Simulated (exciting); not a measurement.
# Cd L₃-edge absorption of CdCl2, all-electron BSE

How far do the exchange and direct terms reshape the Cd L₃ edge of CdCl2?

Method: X-ray absorption, core-level Bethe-Salpeter equation, exchange and statically screened direct term, Tamm-Dancoff, all-electron LAPW+lo LDA, in exciting sodium.

Most raw output is cut from this account.

The database entry behind the starting cell has ideal inner coordinates that were not refined, so it need not match the best structure at ambient conditions.

**1. The starting structure**

Symmetry: R-3m, No. 166, trigonal system. Conventional cell: a = 3.850 Å, b = 3.850 Å, c = 17.460 Å, α = 90.00°, β = 90.00°, γ = 120.00°. Cd has 6 Cl at 2.66 Å nearest. Nearest to Cl lie 3 Cd at 2.66 Å. Farther neighbours and most contacts between anions are not listed.

Structure file:

```
Cd Cl
1.0
     1.92500    1.11140    5.82000
    -1.92500    1.11140    5.82000
     0.00000   -2.22280    5.82000
Cd Cl
1 2
Direct
  0.00000 0.00000 0.00000
  0.75000 0.75000 0.75000
  0.25000 0.25000 0.25000
```

Differences between curves are given as r.m.s. difference over r.m.s. height.

**2. The self-consistent potential**

The species files are the program's own, with muffin-tin radii set in the input.

File input.xml:

```
<input>
  <title>CdCl2</title>
  <structure speciespath="." autormt="false" epslat="1.0e-5">
    <crystal>
      <basevect>3.6377227892 2.1002402316 10.9982060433</basevect>
      <basevect>-3.6377227892 2.1002402316 10.9982060433</basevect>
      <basevect>0.0000000000 -4.2004804632 10.9982060433</basevect>
    </crystal>
    <species speciesfile="Cd.xml" rmt="2.300">
      <atom coord="0.0000000000 0.0000000000 0.0000000000"/>
    </species>
    <species speciesfile="Cl.xml" rmt="2.300">
      <atom coord="0.7500000000 0.7500000000 0.7500000000"/>
      <atom coord="0.2500000000 0.2500000000 0.2500000000"/>
    </species>
  </structure>
  <groundstate do="fromscratch" xctype="LDA_PW" ngridk="4 4 4" rgkmax="7" gmaxvr="14" nempty="8" swidth="0.001" maxscl="100" epsengy="1e-5"/>
</input>
```

On the command line:

```
$ OMP_NUM_THREADS=1 mpirun -n 2 exciting
```

Elapsed: 99 s, on 2 MPI ranks of Intel Xeon at 2.50GHz (Skylake/Cascade Lake), shared host.

The warnings file holds hints only, no warning.

The mesh shows a gap of 3.10 eV. Core levels (Dirac, from the valence top):

```csv
atom,level,energy (eV)
Cd,2s1/2,-3925.1
Cd,2p1/2,-3655.9
Cd,2p3/2,-3463.7
Cd,3s1/2,-726.4
Cd,3p1/2,-618.4
Cd,3p3/2,-584.0
Cd,3d3/2,-392.1
Cd,3d5/2,-385.1
Cd,4s1/2,-100.0
```

**3. A richer basis for the empty states**

Each species file gets more local orbitals, built from u and its energy derivative at 0.15 Ha and u at 0.9 Ha.

input.xml is that of step 2.

File SPECIES.xml, added lines:

```
<lo l="L">  <!-- L = 0, 1, 2 -->
  <wf matchingOrder="0" trialEnergy="0.1500" searchE="false"/>
  <wf matchingOrder="1" trialEnergy="0.1500" searchE="false"/>
  <wf matchingOrder="0" trialEnergy="0.9000" searchE="false"/>
</lo>
```

On the command line:

```
$ OMP_NUM_THREADS=1 mpirun -n 2 exciting
```

Wall time 87 s (2 MPI ranks).

Against the first ground state the total energy moves by -12 meV an atom and the gap by -0.03 eV.

**4. Screening, kernels and BSE for Cd atom 1**

The absorber has 6 Cl at 2.66 Å (octahedral, site symmetry -3m).

input.xml: that of step 3 with these lines changed.

```diff
@@ -16,3 +16,19 @@
   </structure>
-  <groundstate do="fromscratch" xctype="LDA_PW" ngridk="4 4 4" rgkmax="7" gmaxvr="14" nempty="8" swidth="0.001" maxscl="100" epsengy="1e-5"/>
+  <groundstate do="skip" xctype="LDA_PW" ngridk="4 4 4" rgkmax="7" gmaxvr="14" nempty="8" swidth="0.001" maxscl="100" epsengy="1e-5"/>
+  <xs xstype="BSE" ngridk="3 3 3" ngridq="3 3 3" vkloff="0.097 0.273 0.493" rgkmax="7" nempty="31" gqmax="3" lmaxapwwf="5" lmaxemat="3" broad="0.04594" tevout="true">
+    <energywindow intv="126.958 128.574" points="439"/>
+    <screening screentype="full" nempty="53"/>
+    <BSE xas="true" xasspecies="1" xasatom="1" xasedge="L3" bsetype="singlet" nstlxas="1 27"/>
+    <qpointset>
+      <qpoint>0 0 0</qpoint>
+    </qpointset>
+    <plan>
+      <doonly task="xsgeneigvec"/>
+      <doonly task="writepmatxs"/>
+      <doonly task="scrgeneigvec"/>
+      <doonly task="scrwritepmat"/>
+      <doonly task="screen"/>
+      <doonly task="scrcoulint"/>
+    </plan>
+  </xs>
 </input>
```

File input.xml for the exchange start (cutoff and plan only):

```
  gqmax="2"
  <plan>
    <doonly task="exccoulint"/>
  </plan>
```

File input.xml for the last start (plan only):

```
  <plan>
    <doonly task="bse"/>
  </plan>
```

On the command line:

```
$ OMP_NUM_THREADS=1 mpirun -n 2 exciting
$ OMP_NUM_THREADS=1 mpirun -n 2 exciting
$ OMP_NUM_THREADS=2 exciting
```

The job ended after 28 min (2 MPI ranks).

Wall time by task: xsgeneigvec 16 s, writepmatxs 28 s, scrgeneigvec 11 s, scrwritepmat 8.8 s, screen 4.4 min, scrcoulint 9.2 min, exccoulint 12 min, bse 71 s.

The Cd L₃ spectrum of Cd atom 1 (energy from the Kohn–Sham onset, core level to the lowest empty state found on the meshes used, 3466.69 eV; the ground-state mesh sets it, and the shifted mesh has its lowest transition 0.54 eV above it; Im ε scaled to the maximum of the singlet run; cut below the end of the band set):

```csv
E (eV),isotropic,ε ⊥ c,ε ∥ c
-9.0,0.03,0.03,0.03
-8.5,0.03,0.03,0.03
-8.0,0.03,0.03,0.03
-7.5,0.03,0.03,0.03
-7.0,0.04,0.04,0.04
-6.5,0.04,0.04,0.04
-6.0,0.05,0.04,0.05
-5.5,0.05,0.05,0.05
-5.0,0.06,0.06,0.06
-4.5,0.07,0.07,0.07
-4.0,0.08,0.08,0.09
-3.5,0.10,0.10,0.11
-3.0,0.13,0.12,0.15
-2.5,0.17,0.16,0.20
-2.0,0.22,0.21,0.26
-1.5,0.26,0.24,0.30
-1.0,0.25,0.23,0.28
-0.5,0.23,0.22,0.24
0.0,0.22,0.22,0.22
0.5,0.22,0.22,0.22
1.0,0.23,0.23,0.23
1.5,0.26,0.26,0.26
2.0,0.31,0.31,0.31
2.5,0.40,0.40,0.39
3.0,0.52,0.53,0.50
3.5,0.69,0.70,0.66
4.0,0.86,0.88,0.83
4.5,0.98,0.99,0.97
5.0,1.00,0.99,1.01
5.5,0.96,0.95,0.99
6.0,0.91,0.90,0.93
6.5,0.85,0.85,0.84
7.0,0.80,0.82,0.76
7.5,0.78,0.81,0.73
8.0,0.78,0.80,0.74
8.5,0.79,0.80,0.78
9.0,0.81,0.81,0.81
9.5,0.83,0.81,0.85
10.0,0.85,0.84,0.89
10.5,0.89,0.87,0.93
11.0,0.90,0.89,0.94
11.5,0.91,0.90,0.93
12.0,0.93,0.93,0.92
12.5,0.94,0.95,0.94
13.0,0.96,0.96,0.97
13.5,0.98,0.97,1.01
14.0,0.99,0.98,1.03
14.5,0.99,0.98,1.01
15.0,0.98,0.98,0.98
15.5,0.96,0.97,0.95
16.0,0.94,0.95,0.94
16.5,0.92,0.92,0.92
17.0,0.89,0.89,0.91
17.5,0.88,0.87,0.89
18.0,0.87,0.87,0.85
18.5,0.86,0.88,0.82
19.0,0.85,0.87,0.79
19.5,0.82,0.84,0.77
```

Maxima (height): -1.4 eV (0.26), 4.8 eV (1.00) and 14.1 eV (0.99).

The Hamiltonian has 2916 rows. The lowest groups of eigenvalues and the brightest ones, on the scale above (the program counts from the shifted mesh's onset, 0.54 eV higher). Core spinors bring spin-forbidden partners, so dark means forbidden by spin or by symmetry, and the shifted mesh splits states that symmetry would keep together:

```csv
energy (eV),states within 10 meV,relative strength
-1.540,4,1.00
-0.248,4,0.046
0.187,4,0.075
0.223,4,0.021
0.293,4,0.0042
0.325,4,0.011
4.190,4,0.24
4.274,8,0.54
4.314,4,0.28
4.549,4,0.46
4.632,8,0.27
6.024,4,0.31
```

**5. Independent particles**

input.xml: that of step 4 with these lines changed.

```diff
@@ -20,3 +20,3 @@
     <screening screentype="full" nempty="53"/>
-    <BSE xas="true" xasspecies="1" xasatom="1" xasedge="L3" bsetype="singlet" nstlxas="1 27"/>
+    <BSE xas="true" xasspecies="1" xasatom="1" xasedge="L3" bsetype="IP" nstlxas="1 27"/>
     <qpointset>
@@ -25,8 +25,3 @@
     <plan>
-      <doonly task="xsgeneigvec"/>
-      <doonly task="writepmatxs"/>
-      <doonly task="scrgeneigvec"/>
-      <doonly task="scrwritepmat"/>
-      <doonly task="screen"/>
-      <doonly task="scrcoulint"/>
+      <doonly task="bse"/>
     </plan>
```

On the command line:

```
$ OMP_NUM_THREADS=2 exciting
```

Wall time 4.5 s (2 threads).

Maxima (height): 1.6 eV (0.26), 7.3 eV (0.76) and 17.1 eV (1.07); the curve is highest at the end of the window. Against the singlet run the r.m.s. difference is 30 %. Moving the earlier curve by +2.7 eV leaves 13 %. The highest maximum lies at 17.1 eV (1.07), against 4.8 eV (1.00).

**6. Exchange alone**

input.xml: that of step 5 with these lines changed.

```diff
@@ -20,3 +20,3 @@
     <screening screentype="full" nempty="53"/>
-    <BSE xas="true" xasspecies="1" xasatom="1" xasedge="L3" bsetype="IP" nstlxas="1 27"/>
+    <BSE xas="true" xasspecies="1" xasatom="1" xasedge="L3" bsetype="RPA" nstlxas="1 27"/>
     <qpointset>
```

On the command line:

```
$ OMP_NUM_THREADS=2 exciting
```

Elapsed: 70 s, on 2 threads.

Maxima (height): 1.6 eV (0.26), 7.3 eV (0.76) and 17.1 eV (1.07); the curve is highest at the end of the window. The spectrum is that of the independent-particle run within 1 %.

**7. Direct term alone**

input.xml: that of step 6 with these lines changed.

```diff
@@ -20,3 +20,3 @@
     <screening screentype="full" nempty="53"/>
-    <BSE xas="true" xasspecies="1" xasatom="1" xasedge="L3" bsetype="RPA" nstlxas="1 27"/>
+    <BSE xas="true" xasspecies="1" xasatom="1" xasedge="L3" bsetype="triplet" nstlxas="1 27"/>
     <qpointset>
```

On the command line:

```
$ OMP_NUM_THREADS=2 exciting
```

Wall time 54 s (2 threads).

Maxima (height): -1.4 eV (0.26), 4.8 eV (1.00) and 14.1 eV (0.99). The spectrum is that of the singlet run within 1 %.

**8. A changed run**

In this try the input is made faulty on purpose, to show what that does.

input.xml: that of step 7 with these lines changed.

```diff
@@ -17,6 +17,6 @@
   <groundstate do="skip" xctype="LDA_PW" ngridk="4 4 4" rgkmax="7" gmaxvr="14" nempty="8" swidth="0.001" maxscl="100" epsengy="1e-5"/>
-  <xs xstype="BSE" ngridk="3 3 3" ngridq="3 3 3" vkloff="0.097 0.273 0.493" rgkmax="7" nempty="31" gqmax="3" lmaxapwwf="5" lmaxemat="3" broad="0.04594" tevout="true">
+  <xs xstype="BSE" ngridk="3 3 3" ngridq="3 3 3" vkloff="0.097 0.273 0.493" rgkmax="7" nempty="5" gqmax="3" lmaxapwwf="5" lmaxemat="3" broad="0.04594" tevout="true">
     <energywindow intv="126.958 128.574" points="439"/>
     <screening screentype="full" nempty="53"/>
-    <BSE xas="true" xasspecies="1" xasatom="1" xasedge="L3" bsetype="triplet" nstlxas="1 27"/>
+    <BSE xas="true" xasspecies="1" xasatom="1" xasedge="L3" bsetype="singlet" nstlxas="1 1"/>
     <qpointset>
@@ -25,3 +25,4 @@
     <plan>
-      <doonly task="bse"/>
+      <doonly task="writepmatxs"/>
+      <doonly task="scrcoulint"/>
     </plan>
```

File input.xml for the exchange start (cutoff and plan only):

```
  gqmax="2"
  <plan>
    <doonly task="exccoulint"/>
  </plan>
```

File input.xml for the last start (plan only):

```
  <plan>
    <doonly task="bse"/>
  </plan>
```

On the command line:

```
$ OMP_NUM_THREADS=1 mpirun -n 2 exciting
$ OMP_NUM_THREADS=1 mpirun -n 2 exciting
$ OMP_NUM_THREADS=2 exciting
```

The job ended after 2.4 min (2 MPI ranks).

Wall time by task: writepmatxs 10 s, scrcoulint 99 s, exccoulint 25 s, bse 1.7 s.

The input has a fault: far too few conduction bands in the BSE. The spectrum differs from the singlet run by 99 % r.m.s. The highest maximum lies at -1.4 eV (0.16), against 4.8 eV (1.00). The first bright state moves from -1.54 to -1.46 eV. Transitions to the missing bands are absent and can't mix into the lines that are left.

```csv
E (eV),first run,this run
-9.0,0.03,0.00
-8.0,0.03,0.01
-7.0,0.04,0.01
-6.0,0.05,0.01
-5.0,0.06,0.02
-4.0,0.08,0.03
-3.0,0.13,0.06
-2.0,0.22,0.13
-1.0,0.25,0.15
0.0,0.22,0.09
1.0,0.23,0.05
2.0,0.31,0.03
3.0,0.52,0.02
4.0,0.86,0.01
5.0,1.00,0.01
6.0,0.91,0.01
7.0,0.80,0.00
8.0,0.78,0.00
9.0,0.81,0.00
10.0,0.85,0.00
11.0,0.90,0.00
12.0,0.93,0.00
13.0,0.96,0.00
14.0,0.99,0.00
15.0,0.98,0.00
16.0,0.94,0.00
17.0,0.89,0.00
18.0,0.87,0.00
19.0,0.85,0.00
```

**9. Coarser mesh**

Changed against the first singlet run: k mesh from 3×3×3 to 2×2×2.

input.xml: that of step 8 with these lines changed.

```diff
@@ -17,6 +17,6 @@
   <groundstate do="skip" xctype="LDA_PW" ngridk="4 4 4" rgkmax="7" gmaxvr="14" nempty="8" swidth="0.001" maxscl="100" epsengy="1e-5"/>
-  <xs xstype="BSE" ngridk="3 3 3" ngridq="3 3 3" vkloff="0.097 0.273 0.493" rgkmax="7" nempty="5" gqmax="3" lmaxapwwf="5" lmaxemat="3" broad="0.04594" tevout="true">
+  <xs xstype="BSE" ngridk="2 2 2" ngridq="2 2 2" vkloff="0.097 0.273 0.493" rgkmax="7" nempty="31" gqmax="3" lmaxapwwf="5" lmaxemat="3" broad="0.04594" tevout="true">
     <energywindow intv="126.958 128.574" points="439"/>
     <screening screentype="full" nempty="53"/>
-    <BSE xas="true" xasspecies="1" xasatom="1" xasedge="L3" bsetype="singlet" nstlxas="1 1"/>
+    <BSE xas="true" xasspecies="1" xasatom="1" xasedge="L3" bsetype="singlet" nstlxas="1 27"/>
     <qpointset>
@@ -25,3 +25,7 @@
     <plan>
+      <doonly task="xsgeneigvec"/>
       <doonly task="writepmatxs"/>
+      <doonly task="scrgeneigvec"/>
+      <doonly task="scrwritepmat"/>
+      <doonly task="screen"/>
       <doonly task="scrcoulint"/>
```

File input.xml for the exchange start (cutoff and plan only):

```
  gqmax="2"
  <plan>
    <doonly task="exccoulint"/>
  </plan>
```

File input.xml for the last start (plan only):

```
  <plan>
    <doonly task="bse"/>
  </plan>
```

The job ended after 4.6 min (2 MPI ranks).

Wall time by task: xsgeneigvec 6.3 s, writepmatxs 7.2 s, scrgeneigvec 3 s, scrwritepmat 4.9 s, screen 36 s, scrcoulint 39 s, exccoulint 2.8 min, bse 3.9 s.

These settings are cheaper. Against the singlet run the r.m.s. difference is 3 %. The highest maximum lies at 15.9 eV (1.01), against 4.8 eV (1.00). The first bright state moves from -1.54 to -1.60 eV. The lowest bare transition of this run lies at 1.00 eV, against 0.54. A coarse mesh samples few band energies, and it inflates the long-range part of the attraction.

```csv
E (eV),first run,this run
-9.0,0.03,0.03
-8.0,0.03,0.03
-7.0,0.04,0.04
-6.0,0.05,0.05
-5.0,0.06,0.06
-4.0,0.08,0.08
-3.0,0.13,0.13
-2.0,0.22,0.23
-1.0,0.25,0.25
0.0,0.22,0.22
1.0,0.23,0.23
2.0,0.31,0.32
3.0,0.52,0.53
4.0,0.86,0.88
5.0,1.00,0.99
6.0,0.91,0.91
7.0,0.80,0.82
8.0,0.78,0.80
9.0,0.81,0.80
10.0,0.85,0.86
11.0,0.90,0.90
12.0,0.93,0.93
13.0,0.96,0.96
14.0,0.99,0.97
15.0,0.98,0.98
16.0,0.94,1.01
17.0,0.89,0.97
18.0,0.87,0.91
19.0,0.85,0.83
```

**10. From independent particles to the full kernel**

```csv
level,curve passes 0.15 (eV),highest maximum (eV),its height
IP,0.3,17.1,1.07
RPA,0.3,17.1,1.07
direct only,-2.7,4.8,1.00
singlet,-2.7,4.8,1.00
```

```csv
E (eV),IP,RPA,direct only,singlet
-9.0,0.02,0.02,0.03,0.03
-8.0,0.02,0.02,0.03,0.03
-7.0,0.02,0.02,0.04,0.04
-6.0,0.03,0.03,0.05,0.05
-5.0,0.03,0.03,0.06,0.06
-4.0,0.04,0.04,0.08,0.08
-3.0,0.04,0.04,0.13,0.13
-2.0,0.06,0.06,0.22,0.22
-1.0,0.08,0.08,0.25,0.25
0.0,0.13,0.13,0.22,0.22
1.0,0.22,0.22,0.23,0.23
2.0,0.25,0.25,0.31,0.31
3.0,0.22,0.22,0.52,0.52
4.0,0.27,0.27,0.86,0.86
5.0,0.41,0.41,1.00,1.00
6.0,0.62,0.62,0.91,0.91
7.0,0.75,0.75,0.80,0.80
8.0,0.74,0.74,0.78,0.78
9.0,0.70,0.70,0.81,0.81
10.0,0.69,0.69,0.85,0.85
11.0,0.72,0.72,0.90,0.90
12.0,0.79,0.79,0.93,0.93
13.0,0.83,0.83,0.96,0.96
14.0,0.87,0.87,0.99,0.99
15.0,0.96,0.96,0.98,0.98
16.0,1.01,1.01,0.94,0.94
17.0,1.06,1.06,0.89,0.89
18.0,1.04,1.04,0.87,0.87
19.0,1.05,1.05,0.85,0.85
```

**11. Outcome**

| Quantity | Value |
| --- | --- |
| absorber and edge | Cd L₃, atom 1 |
| surroundings | 6 Cl at 2.66 Å (octahedral, site symmetry -3m) |
| first bright state | -1.54 eV from the Kohn–Sham onset, on this mesh |
| highest maximum | 4.8 eV |
| cost of the BSE run | 28 min on 2 MPI ranks of Intel Xeon at 2.50GHz (Skylake/Cascade Lake), shared host; the last task ran on as many threads |

**Reading.** Is a core exciton bound? Yes on this mesh: the first bright state (over 5 % of the brightest) lies at -1.54 eV from the Kohn–Sham onset and at -2.08 eV from the lowest bare transition of its own mesh. Exchange alone changes the independent-particle spectrum by 0.0 % r.m.s. Leaving exchange out of the full kernel changes the spectrum by 0.0 % r.m.s. With 27 k points the binding energies are rough, and fine structure above the first lines is partly noise of the mesh. The kernel cutoff is low for a compact core orbital, so the effect of exchange is a lower bound. The zero comes from the unshifted 4×4×4 ground-state mesh; it is exact only where the band minimum lies on that mesh. The conduction states carry no spin here, so the exchange coupling to the spinor core hole is only partly held. This core level is treated alone, with no coupling to its spin–orbit partner. The Kohn–Sham onset, 3467 eV, is no photon energy (tabulated edge of the element: 3538 eV): the scale needs a rigid shift. Bands and screening come from semilocal DFT, whose small gap overscreens. Vibrations and energy-dependent lifetimes are left out. The structure is a published determination, not relaxed.

[Logs are printed without paths, hosts, clocks, repeated set-up lines and the standing remarks that a program may print on its own settings, such as how far it seeks lower states.]

[Hosts, paths, dates, database ids (printed as entryN), source tags and the programs' standing remarks are cut or masked in the printed files.]
